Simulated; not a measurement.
# Angle-resolved view of the (100) face of wurtzite AlN (16-atom slab), part 2 of 4

How far below the vacuum do the levels of the (100) face of wurtzite AlN (16-atom slab) lie, and where along the normal do they sit?

DFT, PBE, plane-wave PAW, default files, scalar-relativistic.

So far. Step 2 (The crystal that the slab is cut from): At this lattice the functional leaves a pressure of 3.7 GPa, which widens the bands against the functional's own equilibrium.

**4. Bands by layer**

This is the main run. States are solved along the surface zone's path and weighed by where they lie along the normal, since photoemission sees the top layers.

The input, input.yaml:

```yaml
crystal:
  lattice:
    - [3.113, 0.0, 0.0]
    - [0.0, 4.981, 0.0]
    - [0.0, 0.0, 21.98645694]
  atoms:
    - { symbol: Al, position: [1.0, 0.4777071873, 0.6950714817] }
    - { symbol: "N", position: [1.0, 0.1245551816, 0.7042818478] }
    - { symbol: Al, position: [0.5, 0.0101446583, 0.6680457073] }
    - { symbol: "N", position: [0.5, 0.6270851939, 0.6654998981] }
    - { symbol: "N", position: [0.5, 0.12, 0.581745385] }
    - { symbol: Al, position: [0.5, 0.5, 0.581745385] }
    - { symbol: Al, position: [1.0, 0.0, 0.540872693] }
    - { symbol: "N", position: [1.0, 0.62, 0.540872693] }
    - { symbol: Al, position: [1.0, 0.5, 0.459127307] }
    - { symbol: "N", position: [1.0, 0.12, 0.459127307] }
    - { symbol: Al, position: [0.5, 0.0, 0.418254615] }
    - { symbol: "N", position: [0.5, 0.62, 0.418254615] }
    - { symbol: Al, position: [0.5, 0.5101446583, 0.3319542927] }
    - { symbol: "N", position: [0.5, 0.1270851939, 0.3345001019] }
    - { symbol: "N", position: [1.0, 0.6245551816, 0.2957181522] }
    - { symbol: Al, position: [1.0, -0.0222928127, 0.3049285183] }
kpoints:
  mp_grid: { grid: [8, 6, 1] }
scf:
  occupations: { method: fermi_dirac, width: 0.02 }
  n_extra_bands: 13
hamiltonian:
  xc: pbe
  pseudopotentials: { kind: paw }
output:
  forces: true
  write_potential: true
  volumetric_format: []
  dos:
    projected: true
    de: 0.05
    e_range: [-30, 12]
    method: { smearing: { sigma: 0.12, scheme: gaussian } }
  eigenstates:
    kpoints:
      - [0.5, 0.0, 0.0]
      - [0.45833333, 0.0, 0.0]
      - [0.41666667, 0.0, 0.0]
      - [0.375, 0.0, 0.0]
      - [0.33333333, 0.0, 0.0]
      - [0.29166667, 0.0, 0.0]
      # [... 28 more points ...]
      - [0.5, 0.16666667, 0.0]
      - [0.5, 0.08333333, 0.0]
    e_range: [-8.0, 6.0]
    unfold:
      supercell_matrix: [[1, 0, 0], [0, 1, 0], [0, 0, 1]]
      layers:
        axis: 3
        edges: [0.121322, 0.376377, 0.41934, 0.58066, 0.623621, 0.886211]
```

Command:

```bash
dft run input.yaml --threads 4 --pin off --max-ram 14336MiB --backend cpu --events-out ev --progress --plain --runs-dir out
```

Numbers of over 12 decimals in the logs are rounded to 6 here.

The log of the run:

```text
[...]
Crystal: 16 atoms, lattice volume = 340.919 Å³
Basis set: ecut = 420 eV, 6683 PW (Γ), exchange–correlation on 48×72×300 points (8 copies of the dense FFT grid, shifted against one another)
Bands: 45, of which v1, the nominal top of the filled ones, is band 32 counted from 1 (31 counted from 0)
Symmetry: 4 space group operations
[...]
k-points: 20 of 48 (time reversal used)
[...]
SCF iter   1: F=—  HF=-7389.775361 eV  |F-HF|=—  |Δ(HF+E_count)|=         —  Δρ=1.32e-3  dr2=1.34e-2  ethr=1.77e-3  ⟨swp⟩=12.3  Hψ=6048  notcnv=0  defer=43
[...]
SCF iter   8: F=-7389.775743 eV  HF=-7389.775743 eV  |F-HF|=6.14e-9  |Δ(HF+E_count)|=   6.00e-8  Δρ=1.89e-6  dr2=1.13e-8  ethr=1.56e-10  ⟨swp⟩=25.0  Hψ=8967  notcnv=0
SCF 1 converged in 8 iterations: F = -7389.775743 eV  dr2 = 1.13e-8
[...]
SCF converged after 8 iterations
Free energy (F): -7389.775743 eV
[...]
Internal energy: -7389.775743 eV  (E = F + TS)
E sigma→0 (E₀):  -7389.775743 eV
Fermi energy:    2.119709 eV
[...]
--- Forces (eV/Å), atoms counted from 1 ---
  atom   1  Al     0.00000000     0.00120714    -0.00927175
  atom   2  N      0.00000000    -0.00237036     0.00946165
  atom   3  Al     0.00000000     0.00187104    -0.02314794
  atom   4  N      0.00000000     0.00416454     0.01562143
  atom   5  N     -0.00000000    -0.14243062     0.11328518
  atom   6  Al     0.00000000    -0.02109404    -0.39660313
  atom   7  Al    -0.00000000     0.27741518     0.37738962
  atom   8  N     -0.00000000    -0.11872352     0.39466922
  atom   9  Al    -0.00000000     0.27741518    -0.37738962
  atom  10  N     -0.00000000    -0.11872352    -0.39466922
  atom  11  Al     0.00000000    -0.02109404     0.39660313
  atom  12  N     -0.00000000    -0.14243062    -0.11328518
  atom  13  Al     0.00000000     0.00187104     0.02314794
  atom  14  N      0.00000000     0.00416454    -0.01562143
  atom  15  N      0.00000000    -0.00237036    -0.00946165
  atom  16  Al     0.00000000     0.00120714     0.00927175
  max |Σ_I F_I| component: 7.87e-5 eV/Å
--- Band table (eV; the first three rows and the last of 20) ---
  k-point 0: bands = [... 28 lower, 0.4843, 0.5722, 0.6048, 0.7215, 3.4001, 3.7158, 5.7036, 6.1466, ... 9 higher]
  k-point 1: bands = [... 28 lower, 0.4405, 0.5282, 0.5380, 0.6671, 3.6875, 3.8732, 5.8514, 5.8607, ... 9 higher]
  k-point 2: bands = [... 28 lower, 0.3571, 0.4244, 0.5218, 0.6335, 4.0233, 4.0792, 5.6487, 6.0035, ... 9 higher]
  k-point 19: bands = [... 28 lower, -0.3383, -0.3383, 0.7785, 0.7785, 4.7369, 4.7369, 6.1468, 6.1468, ... 9 higher]
```

The job ended after 46 s (4 threads of Intel Xeon at 2.50GHz (Skylake/Cascade Lake), shared host; peak memory 1 GiB).

This step gave:

```
free energy                                    : -7389.7757 eV
Fermi energy                                   : 2.120 eV
share of occupied states in no projected shell : 0.0083 of the occupied states in the window
```

A(k,E), total over k along the path and E. Zero: valence-band maximum.

Ten even steps from '0' (0.0 eV⁻¹) to '9' (12.1 eV⁻¹), each cell a mean:
```
2123133322233321234444444422244443222
4322100112322234332212222123211334434
1111111122223332112221000122334211111
0000000000000000000000000000000000000
2222210000000000000000001222222211222
0000001220000001222222210000000000000
0000000001222221000000000000000000000
0000000000000000000000000000000000000
0000000000000000000000000000000000000
0000000000000000000000000000000000000
0000000000000000000000000000000000000
2222222233355554433222222222222222222
0001234446755655433323111221111100000
3334433455333334577788998655799676533
6543333532222333456433322355433543566
1243233121333333430135332323222334111
2212344333111122012221231001222122622
5564422432222221112224431221000000045
3554444222111110022223334210000001333
0013443211111123410000124645333344210
3321001122222232122222110135655453333
0000000001111100000000000000022210000
```
Columns: k along the path (Å⁻¹) from 0 to 3.28 (not evenly spaced); rows upwards: E (eV) from -6.37 to 6.66.

A(k,E), top over k along the path and E. Zero: valence-band maximum.

Values in eV⁻¹, 12 rows by 16 columns, each cell a mean:
```
0.87 0.65 0.56 0.78 0.87 0.91 0.98 1.17 1.20 1.02 0.85 0.71 0.88 1.13 1.34 1.07
0.38 0.39 0.36 0.34 0.53 0.65 0.62 0.42 0.37 0.27 0.19 0.50 0.72 0.68 0.27 0.34
0.85 0.78 0.75 0.33 0.04 0.03 0.05 0.11 0.17 0.69 0.72 0.83 0.82 0.76 0.67 0.76
0.02 0.02 0.05 0.54 0.68 0.76 0.82 0.75 0.72 0.24 0.04 0.03 0.02 0.03 0.03 0.02
0.01 0.01 0.01 0.02 0.03 0.04 0.02 0.02 0.02 0.02 0.02 0.01 0.01 0.01 0.01 0.01
0.04 0.05 0.06 0.07 0.07 0.07 0.06 0.05 0.05 0.06 0.08 0.09 0.09 0.09 0.06 0.04
0.82 0.78 1.04 1.38 1.93 2.12 1.87 1.46 1.26 1.01 0.71 0.84 0.80 0.74 0.80 0.81
0.93 1.18 1.10 1.26 0.87 0.73 0.76 1.17 1.39 1.73 1.79 1.69 1.97 1.89 1.51 1.00
0.95 0.79 0.98 0.72 0.98 1.11 1.11 1.39 0.83 0.92 0.64 0.54 0.64 0.83 0.91 0.91
1.56 1.34 1.31 1.04 0.44 0.33 0.54 0.52 0.88 1.09 0.78 0.45 0.26 0.12 0.42 1.38
0.48 1.00 1.01 0.88 0.71 0.59 0.80 0.70 0.65 0.65 1.28 1.23 0.78 0.89 0.93 0.50
0.53 0.20 0.08 0.23 0.46 0.51 0.28 0.21 0.29 0.18 0.05 0.42 0.98 0.90 0.77 0.62
```
Columns: k along the path (Å⁻¹) from 0 to 3.28 (not evenly spaced); rows upwards: E (eV) from -6.37 to 6.66.

A(k,E), middle over k along the path and E. Zero: valence-band maximum.

Ten even steps from '_' (0.0 eV⁻¹) to '@' (5.0 eV⁻¹), each cell a mean:
```
..__::--..::::::......::......____..--::--::--++++==......::--::::........
----::....________..::........::::--::..............--==::..__::::::::::--
......__..........::::..::::--......::....__________....::----::::..::::..
__________________________________________________________________________
__________________________________________________________________________
__________________________________________________________________________
__________________________________________________________________________
__________________________________________________________________________
__________________________________________________________________________
__________________________________________________________________________
__________________________________________________________________________
______________......::::--::::..............______________________________
______..----====--==++++==**++++--::--::....................__..__________
----====::::::::==++==========++##@@@@@@@@@@@@%%##++====##@@%%++****++----
++++----::::--++==----::::----::====++========----==++**==--::====--==++++
..::==----==--..::..::::::::::::==::____::==::::..::..::::----==----......
::..__..::====--..::......__::::__........__----::____..::::....::::**::::
======----::..--==--------::::__....::::::--::::..::::..______________====
==++++==------::....________..____::......::::::--::..____________..----==
____..--==--::::....__....__..::--____________::--==--==::::..::--==::..__
--::::..____....::....::....--::..::----::::..::__..--++**##****++::::::--
__________________..........______________________________..__....________
```
Columns: k along the path (Å⁻¹) from 0 to 3.28 (not evenly spaced); rows upwards: E (eV) from -6.37 to 6.66.

Peaks of A(k,E) at the labelled points: for each region the eleven nearest the zero at most, each over 6 % of that point's highest, and the highest may be left out; weight and spread sum the levels within three half widths or 0.3 eV, so near peaks share levels. Peaks of the spectral function, the first 40 of 132 rows:

```
point  weight on  E (eV)  A (1/eV)  weight near the peak  rms spread of levels (eV)
    X      total   -3.95     9.055                     6                      0.156
    X      total   -3.75     15.21                     4                      0.085
    X      total   -3.31     6.972                     1                          0
    X      total   -2.97     7.004                     2                      0.106
    X      total   -2.77     6.978                     2                      0.106
    X      total   -2.11      14.6                     5                      0.142
    X      total   -1.85     11.01                     5                      0.204
    X      total   -1.55     9.366                     3                      0.144
    X      total   -1.51     9.264                     2                      0.035
    X      total   -1.03     6.562                     1                          0
    X      total   -0.19     11.17                     2                      0.019
    X        top   -3.95     3.059                 1.532                      0.142
    X        top   -3.79     3.373                 1.485                      0.138
    X        top   -3.73     3.452                 1.126                      0.094
    X        top   -3.31     2.156                 0.318                          0
    X        top   -2.97     0.705                  0.35                      0.089
    X        top   -2.77     1.819                  0.35                      0.089
    X        top   -2.11     4.673                 1.299                      0.125
    X        top   -1.85     1.832                 1.025                       0.16
    X        top   -1.49     1.599                 0.278                      0.029
    X        top   -1.03     1.306                 0.197                          0
    X        top   -0.19     5.089                 0.914                      0.019
    X     middle   -3.93     1.812                 2.063                      0.166
    X     middle   -3.75     7.292                 1.357                      0.057
    X     middle   -3.31     1.351                  0.17                          0
    X     middle   -2.97     4.699                 1.039                      0.098
    X     middle   -2.77     2.398                 1.039                      0.098
    X     middle   -2.13     3.746                 1.094                       0.13
    X     middle   -1.83     5.657                 2.147                        0.2
    X     middle   -1.55     5.191                 1.628                      0.141
    X     middle   -1.03     2.471                 0.377                          0
    X     middle   -0.21     0.682                 0.118                      0.019
    X     middle    4.09     0.629                 0.099                      0.006
    Γ      total   -1.83     7.101                     2                      0.106
    Γ      total   -1.61     7.237                     3                      0.177
    Γ      total   -1.39     7.905                     3                      0.143
    Γ      total   -1.27     7.801                     2                      0.062
    Γ      total   -0.89      8.43                     3                      0.069
    Γ      total   -0.77     11.73                     4                      0.115
    Γ      total   -0.59     8.544                     5                      0.184
```

The DOS has structure finer than the step of the table below, so its rows give means over 1 eV, whole bins alone (the curve runs from -17.1 to 7.11 eV). Peaks (eV: height): total -2.6: 11.1, -1.1: 15.1, -0.1: 14.6, 6.4: 10.9; N 2p -4.8: 6.54, -2.6: 8.48, -1.1: 13.3, -0.1: 12.6; Al 3p -12.2: 2.30, 3.9: 3.80, 5.5: 3.47, 6.4: 4.84; N 2s -12.8: 5.30, -12.2: 6.40, 6.4: 1.39; Al 3s -14.8: 0.700, -4.8: 1.40, 3.9: 0.765, 5.6: 0.692.

DOS against E, zero at the valence-band maximum; means over each step; values in states/eV/cell:

```
E (eV)    total    N 2p    Al 3p     N 2s    Al 3s
   -16  0.00164       0   1.1e-4   8.2e-4   7.0e-4
   -15     1.82  0.0173    0.437    0.940    0.425
   -14     4.79  0.0422     1.33     2.89    0.511
   -13     6.02  0.0455     1.54     4.05    0.360
   -12     3.37  0.0506    0.812     2.31    0.179
   -11        0       0        0        0        0
   -10        0       0        0        0        0
    -9        0       0        0        0        0
    -8        0       0        0        0        0
    -7        0       0        0        0        0
    -6     1.98    1.23    0.375   0.0487    0.321
    -5     8.33    5.36     1.36    0.340     1.22
    -4     5.36    3.64    0.804    0.279    0.586
    -3     7.34    5.42     1.21    0.192    0.444
    -2     9.62    7.76     1.30    0.138    0.305
    -1     10.7    9.37    0.999   0.0595    0.151
     0     4.65    4.05    0.401   0.0797   0.0307
     1        0       0        0        0        0
     2  0.00577  3.9e-4  0.00127  0.00137  0.00243
     3     1.39   0.242    0.650    0.141    0.291
     4     2.60   0.318     1.67    0.144    0.370
     5     3.03   0.452     1.47    0.412    0.208
     6     7.16   0.864     2.99    0.940    0.487
```

Sums over each group's atoms; a table of it gives point samples, which can step over narrow peaks. Table of DOS of the group by E, zero at the valence-band maximum; 7 of 20 lines; values in states/eV:

```
E (eV)  other layers: N 2p  middle: N 2p  layer 2: N 2p  layer 3: N 2p  layer 1: N 2p  other layers: Al 3p  other layers: N 2s
   -16                   0             0              0              0              0                    0                   0
   -14              0.0160        0.0131        0.00549        0.00525        0.00525                0.600                1.19
   -12              0.0209        3.9e-4        0.00446         7.4e-4         0.0157                0.328               0.900
   -10                   0             0              0              0              0                    0                   0
    -8                   0             0              0              0              0                    0                   0
    -6               0.198         0.152          0.125         0.0527         0.0199               0.0636             0.00449
    -4                1.22         0.678          0.715          0.352          0.149                0.252               0.100
    -2                2.48          2.58          0.806          0.907          0.764                0.453              0.0649
     0                4.32         0.262          0.190          0.677           3.46                0.404               0.101
     2                   0             0              0              0              0                    0                   0
     4               0.176        0.0746         0.0639        0.00635          0.106                 1.36              0.0678
     6               0.173         0.159         0.0482         0.0771         0.0473                0.711               0.234
```

This run's widths, added to any smearing of the DOS itself: Gaussian 0.35 eV, Lorentzian 0.1 eV plus 0.03 an eV of depth. Intensity against binding energy, zero at the valence-band maximum; values in % of the maximum within 13 eV:

```
binding energy (eV)  21.2 eV  100 eV  150 eV  1486.7 eV  5950 eV
                 -1     1.43    1.59    1.61      0.494    0.381
                  0     59.4    68.5    65.5       13.0     7.12
                  1     95.0    95.3    94.9       18.9     9.69
                  2     66.9    68.1    69.8       19.6     14.3
                  3     44.2    47.2    49.4       18.3     16.3
                  4     32.7    37.4    40.3       21.2     22.0
                  5     45.4    51.3    56.0       33.2     37.3
                  6     10.1    11.5    12.6       7.69     8.78
                  7     1.19    1.62    1.88       1.37     1.45
                  8    0.548    1.03    1.30       1.19     1.22
                  9    0.331    1.04    1.42       1.55     1.57
                 10    0.225    1.50    2.18       2.62     2.63
                 11    0.165    3.54    5.28       6.52     6.50
                 12        -    33.0    48.8       57.9     57.1
                 13        -    44.1    70.0       98.2     98.6
                 14        -    34.6    53.9       74.1     75.8
                 15        -    14.2    22.0       31.6     33.9
                 16        -    2.45    3.79       5.33     5.63
                 17        -    1.02    1.57       2.13     2.21
```

Maxima picked by a test of local sharpness, so broad peaks and shoulders can be missing; peaks within 0.45 eV of a curve's cut are left out. Valence peaks, by row:

```
photon energy (eV)  binding energy (eV)  height (% of the maximum within 13 eV)  main shell  its share (%)
              21.2                 4.82                                   46.89        N 2p          98.42
              21.2                 1.12                                     100        N 2p          99.66
              21.2               0.1197                                   67.11        N 2p          99.73
               100                12.37                                   51.11        N 2s          91.53
               100                 4.77                                   53.89        N 2p          81.47
               100                 1.12                                     100        N 2p          95.77
               100               0.1197                                   77.06        N 2p          94.83
               150                12.42                                    76.9        N 2s          92.35
               150                 4.77                                   58.59        N 2p          73.61
               150                 3.22                                   49.71        N 2p          80.78
               150                 1.17                                     100        N 2p          93.56
               150               0.1197                                   73.69        N 2p          92.21
              1487                12.82                                     100        N 2s          92.74
              1487                 4.82                                   34.41       Al 3s          48.84
              1487                 3.37                                   21.05       Al 3s          36.75
              1487                 2.52                                   21.17        N 2p          38.64
              1487                 1.27                                   21.08        N 2p          61.23
              1487               0.1197                                   14.53        N 2p          58.69
              5950                12.82                                     100        N 2s          91.34
              5950                 4.87                                   38.22       Al 3s          70.56
              5950                 2.57                                   17.14       Al 3s          55.96
              5950              0.06973                                   7.831        N 2s          47.62
```

[end of part 2 of 4]

[Logs are printed without paths, hosts, clocks, repeated set-up lines and the standing remarks that a program may print on its own settings, such as how far it seeks lower states.]

[Hosts, paths, dates, database ids (printed as entryN), source tags and the programs' standing remarks are cut or masked in the printed files.]

[Maps of the electrostatic potential energy from the program leave out the sawtooth potential of an applied field or a dipole correction, so their vacuum need not be flat; work functions include it.]
